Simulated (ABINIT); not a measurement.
# One-shot and iterated GW across 7 crystals

How far do iterated schemes move the gap beyond G0W0, and is the step the same for all crystals?

Gaps and energies not marked as measured are computed: ABINIT 10.8.3, plane waves, norm-conserving files.

The database entry behind the starting cell differs from later determinations by our own check (0.1 to 0.3 % short, probably kX units), so it need not match the best structure at ambient conditions.

### Step 1. Method

Loops that did not settle are left out of this table. Each loop was run until the gap settled to 0.01 to 0.02 eV. evGW0 updates the levels in G alone, evGW those in G and W, QSGW levels and orbitals. Where a scheme ran at other bands or cutoff, its change from its own G0W0 step is added to the G0W0 column.

One of the inputs, for AlN (F-43m):

```
acell 3*1.0 Angstrom
rprim 
  -0.000000000000 2.183993559600 2.183993559600
  2.183993559600 -0.000000000000 2.183993559600
  2.183993559600 2.183993559600 -0.000000000000
ntypat 2
znucl 13 7
natom 2
typat 1 2
xred 
  0.000000000000 0.000000000000 0.000000000000
  0.750000000000 0.750000000000 0.750000000000
pp_dirpath "pseudos"
pseudos "Al.upf, N.upf"
ecut 36
ngkpt 6 6 6
nshiftk 1
shiftk 0 0 0
kptopt 1
chksymbreak 0
istwfk *1
occopt 1
irdwfk 1
optdriver 4
nband 29
gwcalctyp 0
ecutsigx 36
symsigma 1
nkptgw 2
kptgw 
  0.0000000000 0.0000000000 0.0000000000
  0.5000000000 0.5000000000 0.0000000000
bdgw 
  2 8
  3 6
ecuteps 4.8
irdscr 1
ppmodel 1
indata_prefix "in"
outdata_prefix "out"
tmpdata_prefix "tmp"
```

### Step 2. The crystals

| crystal | space group | atoms | Å³/atom | start | mesh | bands | screening cutoff (eV) |
| --- | --- | --- | --- | --- | --- | --- | --- |
| AlN (F-43m) | F-43m | 2 | 10.4 | PBE | 6×6×6 | 29 | 130.6 |
| NaF (Villiaumite) | Fm-3m | 2 | 12.3 | PBE | 4×4×4 | 121 | 217.7 |
| RbBr (Pm-3m) | Pm-3m | 2 | 35.1 | LDA | 4×4×4 | 54 | 106.1 |
| WSe2 (P6_3/mmc) | P6_3/mmc | 6 | 20.3 | PBE | 3×3×1 | 131 | 87.1 |
| Na2H6Pt (Fm-3m) | Fm-3m | 9 | 10.6 | LDA | 2×2×2 | 60 | 87.1 |
| BaH2 (P6_3/mmc) | P6_3/mmc | 6 | 17.4 | PBEsol | 3×3×2 | 181 | 136.1 |
| GaS (P6_3/mmc) | P6_3/mmc | 8 | 21.6 | PBE | 3×3×1 | 184 | 108.8 |

### Step 3. Gaps on the mesh

In eV.

| crystal | start | G0W0 | evGW0 | evGW | QSGW |
| --- | --- | --- | --- | --- | --- |
| AlN (F-43m) | 3.32 | 4.28 | 4.48 | 4.91 | 5.28 |
| NaF (Villiaumite) | 6.39 | 10.52 | - | - | 12.64 |
| RbBr (Pm-3m) | 3.67 | 6.12 | 6.48 | 7.10 | 7.14 |
| WSe2 (P6_3/mmc) | 1.33 | 1.88 | 1.95 | 2.01 | 1.81 |
| Na2H6Pt (Fm-3m) | 3.34 | 5.46 | 5.72 | 6.11 | 6.15 |
| BaH2 (P6_3/mmc) | 1.47 | 3.02 | 3.28 | 3.63 | 3.66 |
| GaS (P6_3/mmc) | 1.64 | 2.75 | - | - | 2.64 |

### Step 4. Differences

| treatment | crystals | mean change from G0W0 (eV) | least | most | mean change (% of the gap) |
| --- | --- | --- | --- | --- | --- |
| evGW0 | 5 | +0.23 | +0.07 | +0.37 | +6 |
| evGW | 5 | +0.60 | +0.13 | +0.98 | +14 |
| QSGW | 7 | +0.75 | −0.12 | +2.13 | +12 |

### Step 5. Outcome

| Quantity | Value |
| --- | --- |
| crystals | 7 |
| nearest to G0W0 | evGW0, +0.23 eV on average |
| farthest from G0W0 | QSGW, +0.75 eV on average |

In words: Against G0W0 the mean changes are +0.23 eV (evGW0), +0.60 eV (evGW) and +0.75 eV (QSGW). Updating W usually weakens the screening, since the gap it sees is wider. Relative to its gap, AlN (F-43m) responds most to QSGW: +1.00 eV on 4.28 eV. For evGW0 the change grows with the gap (correlation 0.82). For evGW the change grows with the gap (correlation 0.88). Vertex terms are left out. In the updated screening the q = 0 part is built from Kohn-Sham bands under a rigid shift, the other q from the quasiparticle levels. For BaH2, GaS, Na2H6Pt, RbBr and WSe2: the many-body steps are scalar-relativistic: spin-orbit coupling is not in them. For Na2H6Pt: with d states at the gap, one-shot GW leans hard on its start. For Na2H6Pt: the runs have no spin polarisation. For a closed low-spin shell that is the natural state; where a d or f shell is open it is a constraint, and the gap is then not the crystal's own.

Measured cost of this study's runs, whether or not they are used above (ABINIT), on shared hosts:

| run | level | formula | atoms | k-mesh | cutoff | bands | screening cutoff | frequencies | hardware | runs | wall time |
| --- | --- | --- | --- | --- | --- | --- | --- | --- | --- | --- | --- |
| SCF | PBE | GaS | 8 | 6×6×2 | 45 Ha | – | – | – | 8 MPI ranks of AMD EPYC 9R45 (Zen 5) | 1 | 2 min |
| bands | PBE | GaS | 8 | – | 45 Ha | – | – | – | 8 MPI ranks of AMD EPYC 9R45 (Zen 5) | 1 | 2.4 min |
| states at fixed density | PBE | GaS | 8 | 3×3×1 | 45 Ha | 202 | – | – | 8 MPI ranks of AMD EPYC 9R45 (Zen 5) | 1 | 2.2 min |
| screening | PBE | GaS | 8 | 3×3×1 | 45 Ha | 184 | 4 Ha | plasmon pole | 8 MPI ranks of AMD EPYC 9R45 (Zen 5) | 1 | 51 s |
| G0W0 self-energy | PBE | GaS | 8 | 3×3×1 | 45 Ha | 184 | 4 Ha | plasmon pole | 8 MPI ranks of AMD EPYC 9R45 (Zen 5) | 1 | 7.6 s |
| QSGW self-energy, one cycle | PBE | GaS | 8 | 3×3×1 | 45 Ha | 184 | 4 Ha | plasmon pole | 8 MPI ranks of AMD EPYC 9R45 (Zen 5) | 5 | 41 to 48 s each |
| screening, one cycle | PBE | GaS | 8 | 3×3×1 | 45 Ha | 184 | 4 Ha | plasmon pole | 8 MPI ranks of AMD EPYC 9R45 (Zen 5) | 8 | 13 to 46 s each |
| SCF | PBEsol | BaH2 | 6 | 6×6×4 | 32 Ha | – | – | – | 8 MPI ranks of Arm Neoverse N1 | 1 | 26 s |
| bands | PBEsol | BaH2 | 6 | – | 32 Ha | – | – | – | 8 MPI ranks of Arm Neoverse N1 | 1 | 38 s |
| states at fixed density | PBEsol | BaH2 | 6 | 3×3×2 | 32 Ha | 313 | – | – | 8 MPI ranks of Arm Neoverse N1 | 1 | 3.1 min |
| screening | PBEsol | BaH2 | 6 | 3×3×2 | 32 Ha | 285 | 6 Ha | plasmon pole | 8 MPI ranks of Arm Neoverse N1 | 1 | 96 s |
| G0W0 self-energy | PBEsol | BaH2 | 6 | 3×3×2 | 32 Ha | 285 | 6 Ha | plasmon pole | 8 MPI ranks of Arm Neoverse N1 | 1 | 46 s |
| evGW0 self-energy, one cycle | PBEsol | BaH2 | 6 | 3×3×2 | 32 Ha | 285 | 6 Ha | plasmon pole | 8 MPI ranks of Arm Neoverse N1 | 4 | 6.5 to 6.7 min each |
| screening, one cycle | PBEsol | BaH2 | 6 | 3×3×2 | 32 Ha | 285 | 6 Ha | plasmon pole | 8 MPI ranks of Arm Neoverse N1 | 6 | 23 to 82 s each |
| evGW self-energy, one cycle | PBEsol | BaH2 | 6 | 3×3×2 | 32 Ha | 285 | 6 Ha | plasmon pole | 8 MPI ranks of Arm Neoverse N1 | 3 | 6.6 min each |
| SCF | PBEsol | BaH2 | 6 | 6×6×4 | 32 Ha | – | – | – | 4 MPI ranks of Arm Neoverse V2 | 1 | 21 s |
| bands | PBEsol | BaH2 | 6 | – | 32 Ha | – | – | – | 4 MPI ranks of Arm Neoverse V2 | 1 | 30 s |
| states at fixed density | PBEsol | BaH2 | 6 | 3×3×2 | 32 Ha | 199 | – | – | 4 MPI ranks of Arm Neoverse V2 | 1 | 69 s |
| screening | PBEsol | BaH2 | 6 | 3×3×2 | 32 Ha | 181 | 5 Ha | plasmon pole | 4 MPI ranks of Arm Neoverse V2 | 1 | 38 s |
| G0W0 self-energy | PBEsol | BaH2 | 6 | 3×3×2 | 32 Ha | 181 | 5 Ha | plasmon pole | 4 MPI ranks of Arm Neoverse V2 | 1 | 17 s |
| QSGW self-energy, one cycle | PBEsol | BaH2 | 6 | 3×3×2 | 32 Ha | 181 | 5 Ha | plasmon pole | 4 MPI ranks of Arm Neoverse V2 | 7 | 2 to 2.1 min each |
| screening, one cycle | PBEsol | BaH2 | 6 | 3×3×2 | 32 Ha | 181 | 5 Ha | plasmon pole | 4 MPI ranks of Arm Neoverse V2 | 12 | 12 to 29 s each |
| SCF | LDA | Na2H6Pt | 9 | 6×6×6 | 38 Ha | – | – | – | 4 MPI ranks of Intel Xeon Platinum 8488C (Sapphire Rapids) | 1 | 42 s |
| bands | LDA | Na2H6Pt | 9 | – | 38 Ha | – | – | – | 4 MPI ranks of Intel Xeon Platinum 8488C (Sapphire Rapids) | 1 | 31 s |
| states at fixed density | LDA | Na2H6Pt | 9 | 2×2×2 | 38 Ha | 92 | – | – | 4 MPI ranks of Intel Xeon Platinum 8488C (Sapphire Rapids) | 1 | 21 s |
| screening | LDA | Na2H6Pt | 9 | 2×2×2 | 38 Ha | 84 | 3.9 Ha | plasmon pole | 4 MPI ranks of Intel Xeon Platinum 8488C (Sapphire Rapids) | 1 | 10 s |
| G0W0 self-energy | LDA | Na2H6Pt | 9 | 2×2×2 | 38 Ha | 84 | 3.9 Ha | plasmon pole | 4 MPI ranks of Intel Xeon Platinum 8488C (Sapphire Rapids) | 1 | 7.2 s |
| evGW0 self-energy, one cycle | LDA | Na2H6Pt | 9 | 2×2×2 | 38 Ha | 84 | 3.9 Ha | plasmon pole | 4 MPI ranks of Intel Xeon Platinum 8488C (Sapphire Rapids) | 4 | 17 s each |
| screening, one cycle | LDA | Na2H6Pt | 9 | 2×2×2 | 38 Ha | 84 | 3.9 Ha | plasmon pole | 4 MPI ranks of Intel Xeon Platinum 8488C (Sapphire Rapids) | 6 | 4.8 to 8.2 s each |
| evGW self-energy, one cycle | LDA | Na2H6Pt | 9 | 2×2×2 | 38 Ha | 84 | 3.9 Ha | plasmon pole | 4 MPI ranks of Intel Xeon Platinum 8488C (Sapphire Rapids) | 3 | 17 s each |
| SCF | LDA | Na2H6Pt | 9 | 6×6×6 | 38 Ha | – | – | – | 4 MPI ranks of AMD EPYC 7571 | 1 | 2.6 min |
| bands | LDA | Na2H6Pt | 9 | – | 38 Ha | – | – | – | 4 MPI ranks of AMD EPYC 7571 | 1 | 89 s |
| states at fixed density | LDA | Na2H6Pt | 9 | 2×2×2 | 38 Ha | 66 | – | – | 4 MPI ranks of AMD EPYC 7571 | 1 | 41 s |
| screening | LDA | Na2H6Pt | 9 | 2×2×2 | 38 Ha | 60 | 3.2 Ha | plasmon pole | 4 MPI ranks of AMD EPYC 7571 | 1 | 21 s |
| G0W0 self-energy | LDA | Na2H6Pt | 9 | 2×2×2 | 38 Ha | 60 | 3.2 Ha | plasmon pole | 4 MPI ranks of AMD EPYC 7571 | 1 | 18 s |
| QSGW self-energy, one cycle | LDA | Na2H6Pt | 9 | 2×2×2 | 38 Ha | 60 | 3.2 Ha | plasmon pole | 4 MPI ranks of AMD EPYC 7571 | 5 | 44 to 69 s each |
| screening, one cycle | LDA | Na2H6Pt | 9 | 2×2×2 | 38 Ha | 60 | 3.2 Ha | plasmon pole | 4 MPI ranks of AMD EPYC 7571 | 8 | 12 to 19 s each |
| SCF | PBE | WSe2 | 6 | 6×6×2 | 58 Ha | – | – | – | 4 MPI ranks of Arm Neoverse V1 | 2 | 5.3 min each |
| states at fixed density | PBE | WSe2 | 6 | 3×3×1 | 58 Ha | 143 to 190 | – | – | 3 MPI ranks of Arm Neoverse V1 | 2 | 2.1 to 3.2 min each |
| screening | PBE | WSe2 | 6 | 3×3×1 | 58 Ha | 131 to 174 | 3.2 Ha to 3.9 Ha | plasmon pole | 4 MPI ranks of Arm Neoverse V1 | 2 | 85 s to 2.2 min each |
| G0W0 self-energy | PBE | WSe2 | 6 | 3×3×1 | 58 Ha | 131 to 174 | 3.2 Ha to 3.9 Ha | plasmon pole | 4 MPI ranks of Arm Neoverse V1 | 2 | 13 to 16 s each |
| QSGW self-energy, one cycle | PBE | WSe2 | 6 | 3×3×1 | 58 Ha | 131 | 3.2 Ha | plasmon pole | 4 MPI ranks of Arm Neoverse V1 | 5 | 79 to 82 s each |
| screening, one cycle | PBE | WSe2 | 6 | 3×3×1 | 58 Ha | 131 to 174 | 3.2 Ha to 3.9 Ha | plasmon pole | 4 MPI ranks of Arm Neoverse V1 | 12 | 20 s to 1.8 min each |
| SCF | PBE | WSe2 | 6 | 6×6×2 | 58 Ha | – | – | – | 4 MPI ranks of Arm Neoverse V2 | 2 | 4.2 to 4.3 min each |
| states at fixed density | PBE | WSe2 | 6 | 3×3×1 | 58 Ha | 143 to 190 | – | – | 3 MPI ranks of Arm Neoverse V2 | 2 | 1.7 to 2.5 min each |
| screening | PBE | WSe2 | 6 | 3×3×1 | 58 Ha | 131 to 174 | 3.2 Ha to 3.9 Ha | plasmon pole | 4 MPI ranks of Arm Neoverse V2 | 2 | 72 s to 1.8 min each |
| G0W0 self-energy | PBE | WSe2 | 6 | 3×3×1 | 58 Ha | 131 to 174 | 3.2 Ha to 3.9 Ha | plasmon pole | 4 MPI ranks of Arm Neoverse V2 | 2 | 10 to 13 s each |
| evGW0 self-energy, one cycle | PBE | WSe2 | 6 | 3×3×1 | 58 Ha | 174 | 3.9 Ha | plasmon pole | 4 MPI ranks of Arm Neoverse V2 | 4 | 66 s each |
| screening, one cycle | PBE | WSe2 | 6 | 3×3×1 | 58 Ha | 131 to 174 | 3.2 Ha to 3.9 Ha | plasmon pole | 4 MPI ranks of Arm Neoverse V2 | 12 | 15 to 90 s each |
| evGW self-energy, one cycle | PBE | WSe2 | 6 | 3×3×1 | 58 Ha | 174 | 3.9 Ha | plasmon pole | 4 MPI ranks of Arm Neoverse V2 | 2 | 66 s each |
| evGW0 self-energy, one cycle | PBE | WSe2 | 6 | 3×3×1 | 58 Ha | 174 | 3.9 Ha | plasmon pole | 4 MPI ranks of Arm Neoverse V1 | 4 | 84 to 86 s each |
| evGW self-energy, one cycle | PBE | WSe2 | 6 | 3×3×1 | 58 Ha | 174 | 3.9 Ha | plasmon pole | 4 MPI ranks of Arm Neoverse V1 | 2 | 84 s each |
| QSGW self-energy, one cycle | PBE | WSe2 | 6 | 3×3×1 | 58 Ha | 131 | 3.2 Ha | plasmon pole | 4 MPI ranks of Arm Neoverse V2 | 5 | 62 to 65 s each |
| SCF | LDA | RbBr | 2 | 6×6×6 | 18 Ha | – | – | – | 4 MPI ranks of Arm Neoverse V1 | 2 | 5.4 to 5.5 s each |
| bands | LDA | RbBr | 2 | – | 18 Ha | – | – | – | 4 MPI ranks of Arm Neoverse V1 | 2 | 7 to 7.1 s each |
| states at fixed density | LDA | RbBr | 2 | 4×4×4 | 18 Ha | 40 to 62 | – | – | 4 MPI ranks of Arm Neoverse V1 | 2 | 6.3 to 16 s each |
| screening | LDA | RbBr | 2 | 4×4×4 | 18 Ha | 36 to 54 | 3.2 Ha to 3.9 Ha | plasmon pole | 4 MPI ranks of Arm Neoverse V1 | 2 | 7.1 to 11 s each |
| G0W0 self-energy | LDA | RbBr | 2 | 4×4×4 | 18 Ha | 36 to 54 | 3.2 Ha to 3.9 Ha | plasmon pole | 4 MPI ranks of Arm Neoverse V1 | 2 | 3.9 to 6 s each |
| QSGW self-energy, one cycle | LDA | RbBr | 2 | 4×4×4 | 18 Ha | 36 | 3.2 Ha | plasmon pole | 4 MPI ranks of Arm Neoverse V1 | 6 | 41 to 43 s each |
| screening, one cycle | LDA | RbBr | 2 | 4×4×4 | 18 Ha | 36 to 54 | 3.2 Ha to 3.9 Ha | plasmon pole | 4 MPI ranks of Arm Neoverse V1 | 20 | 2.8 to 9.8 s each |
| evGW0 self-energy, one cycle | LDA | RbBr | 2 | 4×4×4 | 18 Ha | 54 | 3.9 Ha | plasmon pole | 4 MPI ranks of Arm Neoverse V1 | 3 | 72 to 73 s each |
| evGW self-energy, one cycle | LDA | RbBr | 2 | 4×4×4 | 18 Ha | 54 | 3.9 Ha | plasmon pole | 4 MPI ranks of Arm Neoverse V1 | 5 | 72 to 73 s each |
| SCF | PBE | NaF | 2 | 8×8×8 | 38 Ha | – | – | – | 8 MPI ranks of Intel Xeon 6975P-C (Granite Rapids) | 1 | 5.1 s |
| bands | PBE | NaF | 2 | – | 38 Ha | – | – | – | 8 MPI ranks of Intel Xeon 6975P-C (Granite Rapids) | 1 | 2.9 s |
| states at fixed density | PBE | NaF | 2 | 4×4×4 | 38 Ha | 129 | – | – | 8 MPI ranks of Intel Xeon 6975P-C (Granite Rapids) | 1 | 5 s |
| screening | PBE | NaF | 2 | 4×4×4 | 38 Ha | 121 | 8 Ha | plasmon pole | 8 MPI ranks of Intel Xeon 6975P-C (Granite Rapids) | 1 | 6 s |
| G0W0 self-energy | PBE | NaF | 2 | 4×4×4 | 38 Ha | 121 | 8 Ha | plasmon pole | 8 MPI ranks of Intel Xeon 6975P-C (Granite Rapids) | 1 | 2.7 s |
| QSGW self-energy, one cycle | PBE | NaF | 2 | 4×4×4 | 38 Ha | 121 | 8 Ha | plasmon pole | 8 MPI ranks of Intel Xeon 6975P-C (Granite Rapids) | 5 | 48 s each |
| screening, one cycle | PBE | NaF | 2 | 4×4×4 | 38 Ha | 121 | 8 Ha | plasmon pole | 8 MPI ranks of Intel Xeon 6975P-C (Granite Rapids) | 8 | 2.1 to 6.7 s each |
| SCF | PBE | AlN | 2 | 8×8×8 | 36 Ha | – | – | – | 4 MPI ranks of Intel Xeon Platinum 8375C at 2.90GHz (Ice Lake) | 1 | 4.5 s |
| bands | PBE | AlN | 2 | – | 36 Ha | – | – | – | 4 MPI ranks of Intel Xeon Platinum 8375C at 2.90GHz (Ice Lake) | 1 | 3.8 s |
| states at fixed density | PBE | AlN | 2 | 6×6×6 | 36 Ha | 107 | – | – | 4 MPI ranks of Intel Xeon Platinum 8375C at 2.90GHz (Ice Lake) | 1 | 9.4 s |
| screening | PBE | AlN | 2 | 6×6×6 | 36 Ha | 99 | 8 Ha | plasmon pole | 4 MPI ranks of Intel Xeon Platinum 8375C at 2.90GHz (Ice Lake) | 1 | 40 s |
| G0W0 self-energy | PBE | AlN | 2 | 6×6×6 | 36 Ha | 99 | 8 Ha | plasmon pole | 4 MPI ranks of Intel Xeon Platinum 8375C at 2.90GHz (Ice Lake) | 1 | 9.8 s |
| QSGW self-energy, one cycle | PBE | AlN | 2 | 6×6×6 | 36 Ha | 99 | 8 Ha | plasmon pole | 4 MPI ranks of Intel Xeon Platinum 8375C at 2.90GHz (Ice Lake) | 9 | 9.8 to 13 min each |
| screening, one cycle | PBE | AlN | 2 | 6×6×6 | 36 Ha | 99 | 8 Ha | plasmon pole | 4 MPI ranks of Intel Xeon Platinum 8375C at 2.90GHz (Ice Lake) | 16 | 3 to 40 s each |
| SCF | PBE | AlN | 2 | 8×8×8 | 36 Ha | – | – | – | 4 MPI ranks of Arm Neoverse N1 | 1 | 6.4 s |
| bands | PBE | AlN | 2 | – | 36 Ha | – | – | – | 4 MPI ranks of Arm Neoverse N1 | 1 | 5.4 s |
| states at fixed density | PBE | AlN | 2 | 6×6×6 | 36 Ha | 33 | – | – | 4 MPI ranks of Arm Neoverse N1 | 1 | 6.4 s |
| screening | PBE | AlN | 2 | 6×6×6 | 36 Ha | 29 | 4.8 Ha | plasmon pole | 4 MPI ranks of Arm Neoverse N1 | 1 | 19 s |
| G0W0 self-energy | PBE | AlN | 2 | 6×6×6 | 36 Ha | 29 | 4.8 Ha | plasmon pole | 4 MPI ranks of Arm Neoverse N1 | 1 | 4.4 s |
| evGW0 self-energy, one cycle | PBE | AlN | 2 | 6×6×6 | 36 Ha | 29 | 4.8 Ha | plasmon pole | 4 MPI ranks of Arm Neoverse N1 | 2 | 90 s each |
| screening, one cycle | PBE | AlN | 2 | 6×6×6 | 36 Ha | 29 | 4.8 Ha | plasmon pole | 4 MPI ranks of Arm Neoverse N1 | 6 | 3.5 to 19 s each |
| evGW self-energy, one cycle | PBE | AlN | 2 | 6×6×6 | 36 Ha | 29 | 4.8 Ha | plasmon pole | 4 MPI ranks of Arm Neoverse N1 | 3 | 89 s each |

Each time is that of one step. Some steps read the files of earlier runs, which need not all be listed here.

[Logs are printed without paths, hosts, clocks, repeated set-up lines and the standing remarks that a program may print on its own settings, such as how far it seeks lower states.]

[Left out beforehand: crystals with runaway screening, known faults of the files or negative or very small gaps, and measured values struck by readers.]

[Hosts, paths, dates, database ids (printed as entryN), source tags and the programs' standing remarks are cut or masked in the printed files.]
